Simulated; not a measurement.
# Collinear magnetic orders of EuZnGe, part 2 of 2

Does EuZnGe prefer parallel or opposed moments?

Plane-wave spin-polarised DFT; first run at PBEsol with U = 6 eV on Eu f; each input names its own settings.

So far, largest site moment (μB): step 2 (run 1 (ferro +)) 6.96; step 3 (run 2 (antiferro q=(0,1/2,0) +−)) 6.95.

## (4) Run 3 (antiferro q=(0,0,1/2) +−)

Level of this step: PBEsol with U = 6 eV on Eu f; plane-wave spin-polarised DFT, collinear, default PAW files, self-consistent single point.

The density is converged from the given moments; the state reached depends on that start.

The cell is doubled to 6 atoms to hold this order.

This run holds the same structure in another cell (b 8.591 → 4.296 Å, c 4.463 → 8.927 Å).

File input.yaml:

```yaml
crystal:
  lattice:
    - [4.2956491117, 0.0, 0.0]
    - [-2.1478245558, 3.7201412564, 0.0]
    - [0.0, 0.0, 8.926844]
  atoms:
    - { symbol: Eu, position: [0.0, 0.0, 0.0], spin: 7.0 }
    - { symbol: Eu, position: [0.0, 0.0, 0.5], spin: -7.0 }
    - { symbol: Zn, position: [0.33333333, 0.66666667, 0.25] }
    - { symbol: Zn, position: [0.33333333, 0.66666667, 0.75] }
    - { symbol: Ge, position: [0.66666667, 0.33333333, 0.25] }
    - { symbol: Ge, position: [0.66666667, 0.33333333, 0.75] }
magnetization:
  spin_polarized: true
kpoints:
  mp_grid: { grid: [10, 10, 5] }
hamiltonian:
  xc: pbesol
  hubbard:
    sites: [{ species: Eu, l: f, u_eff: 6.0 }]
    projectors: ortho-atomic
scf:
  occupations: { method: fermi_dirac, width: 0.1 }
  lower_state_search: "off"
checkpoint:
  write: ground.run
  compress: false
  write_wavefunctions: false
  write_every: 100000
```

On the command line:

```bash
dft run input.yaml --threads 4 --pin off --max-ram 8192MiB --backend cpu --events-out ev --progress --plain --runs-dir out
```

Numbers of over 12 decimals in the logs are rounded to 6 here.

The program printed:

```text
[...]
Crystal: 6 atoms, lattice volume = 142.655 Å³
Basis set: ecut = 420 eV, 2795 PW (Γ)
Bands: 60, of which v1, the nominal top of the filled ones, is band 43 counted from 1 (42 counted from 0)
Symmetry: 12 space group operations
[...]
k-points: 42 of 500 (time reversal used)
[...]
Starting moments: Σ|m| = 14 μB on 2 of 6 sites
[...]
Per-site moments (μB) at R_I (Å): [(6.945397, 1.376255), (-6.945397, 1.376255), (1.8796381156197268e-17, 1.023039), (3.0936759971388875e-16, 1.023039), (-2.374912373551273e-17, 1.023039), (4.236366888554911e-16, 1.023039)]
Free energy (F): -32400.309671 eV
[...]
Internal energy: -32400.224697 eV  (E = F + TS)
E sigma→0 (E₀):  -32400.267184 eV
Entropy (-TS):   -0.084975 eV (-14.162 meV/atom)
Fermi energy:    9.916357 eV
[...]
Occupation matrices written to <dir>
[key lines of the parts left out:]
SCF converged after 18 iterations
Magnetization: 0.0000 μB (43.0000 up, 43.0000 down)
```

Wall time 18 s (4 threads of Arm Neoverse V2, shared host); peak memory 0.88 GiB; 69 s of CPU time.

Site moment by atom:

```
atom  site moment (μB)
 Eu1              6.95
 Eu2             -6.95
 Zn3              0.00
 Zn4              0.00
 Ge5              0.00
 Ge6              0.00
```

The run ends antiferromagnetic, with moments up to 6.95 μB, 4.00 meV an atom above the first run in free energy.

## (5) Run 4 (antiferro q=(0,1/2,1/2) +−)

A self-consistent run from these starting moments shows which magnetic state they lead to.

The cell is doubled to 6 atoms to hold this order.

This run holds the same structure in another cell (b 4.296 → 8.591 Å, c 8.927 → 6.195 Å, α 90.0 → 46.1°, β 90.0 → 110.3°).

input.yaml, the sections that differ from step 4:

```yaml
crystal:
  lattice:
    - [4.2956491117, 0.0, 0.0]
    - [-4.2956491116, 7.4402825128, 0.0]
    - [-2.1478245558, 3.7201412564, 4.463422]
  atoms:
    - { symbol: Eu, position: [0.0, 0.0, 0.0], spin: 7.0 }
    - { symbol: Eu, position: [0.0, 0.5, 0.0], spin: -7.0 }
    - { symbol: Zn, position: [0.33333333, 0.083333335, 0.5] }
    - { symbol: Zn, position: [0.33333333, 0.583333335, 0.5] }
    - { symbol: Ge, position: [0.66666667, 0.916666665, 0.5] }
    - { symbol: Ge, position: [0.66666667, 0.416666665, 0.5] }
kpoints:
  mp_grid: { grid: [10, 5, 10] }
# magnetization, hamiltonian, scf, checkpoint: as in step 4
```

The program printed:

```text
[...]
Crystal: 6 atoms, lattice volume = 142.655 Å³
Basis set: ecut = 420 eV, 2813 PW (Γ)
Bands: 60, of which v1, the nominal top of the filled ones, is band 43 counted from 1 (42 counted from 0)
Symmetry: 4 space group operations
[...]
k-points: 93 of 500 (time reversal used)
[...]
Starting moments: Σ|m| = 14 μB on 2 of 6 sites
[...]
Per-site moments (μB) at R_I (Å): [(6.938053, 1.376255), (-6.938053, 1.376255), (4.0271077525676047e-16, 1.023039), (-3.100636507318865e-16, 1.023039), (4.19084768828938e-16, 1.023039), (-2.9968407045317005e-16, 1.023039)]
Free energy (F): -32400.306904 eV
[...]
Internal energy: -32400.222487 eV  (E = F + TS)
E sigma→0 (E₀):  -32400.264696 eV
Entropy (-TS):   -0.084416 eV (-14.069 meV/atom)
Fermi energy:    9.924983 eV
[...]
Occupation matrices written to <dir>
[key lines of the parts left out:]
SCF converged after 18 iterations
Magnetization: 0.0000 μB (43.0000 up, 43.0000 down)
```

Run time: 34 s. Hardware: 4 threads; peak memory 1.4 GiB; 2.2 min of CPU time.

The run ends antiferromagnetic, with moments up to 6.94 μB, 4.46 meV an atom above the first run in free energy.

## (6) The states side by side

Lowest of the starts tried; no proof of the ground state. Ranking, by row:

```
               typed order        final state  order kept  energy over the lowest (meV an atom)  energy (meV a magnetic atom)  largest moment (μB)  net moment (μB a cell)  atoms
                   ferro +      ferromagnetic         yes                                     0                             0                6.956                   7.171      3
  antiferro q=(0,1/2,0) +-  antiferromagnetic         yes                                 3.434                          10.3                6.946                       0      6
  antiferro q=(0,0,1/2) +-  antiferromagnetic         yes                                 3.998                         11.99                6.945                       0      6
antiferro q=(0,1/2,1/2) +-  antiferromagnetic         yes                                 4.459                         13.38                6.938                       0      6
```

## (7) Do the couplings give these energies?

Couplings from a run on the lowest state (constrained moments), the nearest shells, then any above a tenth of the largest J:

```
 pair  distance (Å)  mean J (meV)  range within the shell (meV)
Eu–Eu          4.30         0.541                             0
Eu–Eu          4.46         0.905                             0
Eu–Eu          6.19         0.107                             0
Eu–Eu          7.44        0.0174                             0
Eu–Eu          8.59      -0.00765                             0
Eu–Eu          8.68         0.131                             0
Eu–Eu          8.93       -0.0411                             0
Eu–Eu          9.68        0.0343                             0
```

With E = −Σ J e·e over ordered pairs, summed pair by pair out to 11.37 Å, the orders cost (meV a magnetic atom):

```
               typed order  self-consistent  from the couplings
                   ferro +              0.0                 0.0
  antiferro q=(0,1/2,0) +-             10.3                 8.6
  antiferro q=(0,0,1/2) +-             12.0                10.2
antiferro q=(0,1/2,1/2) +-             13.4                11.2
```

## (8) What came out

| Quantity | Value |
| --- | --- |
| lowest state found | ferromagnetic (typed ferro +) |
| largest site moment in that state | 6.96 μB |
| net moment a cell in that state | 7.17 μB |
| next state | antiferromagnetic, 10.3 meV a magnetic atom higher |

Of the runs that finished, the ferromagnetic state from the start «ferro +» lies lowest, with moments up to 6.96 μB, 10 meV a magnetic atom below the next, an antiferromagnetic state. The moments on Eu change by no more than 1 % between the orders, so they keep their size. The couplings rank the orders as the self-consistent runs do; the largest miss is 2.22 meV, on an order at 13.4 meV.

What this leaves open: Only free energies at a smearing of 0.1 eV are compared; with states at the Fermi level the differences shift at zero width. Only 4 distinct end states were reached, which is no proof of the ground state: further patterns and wavevectors are not in the ranking. The cell is a computed entry of a database, at its computed volume; whether it is the phase that this substance takes at low temperature was not checked, so the results belong to this structure alone. The program's own search for lower states was off in the run that this rests on. The 4f shell is half filled, so it carries no orbital moment to first order.

[Logs and program files are shortened in this print: banners, set-up blocks, solver, clock and traceback lines can be left out without a mark of their own.]

[Logs are printed without paths, hosts, clocks, repeated set-up lines and the standing remarks that a program may print on its own settings, such as how far it seeks lower states.]

[Hosts, paths, dates, database ids (printed as entryN), source tags and the programs' standing remarks are cut or masked in the printed files.]

[Where a cell is said to come from a database of computed structures, the database is the Materials Project.]
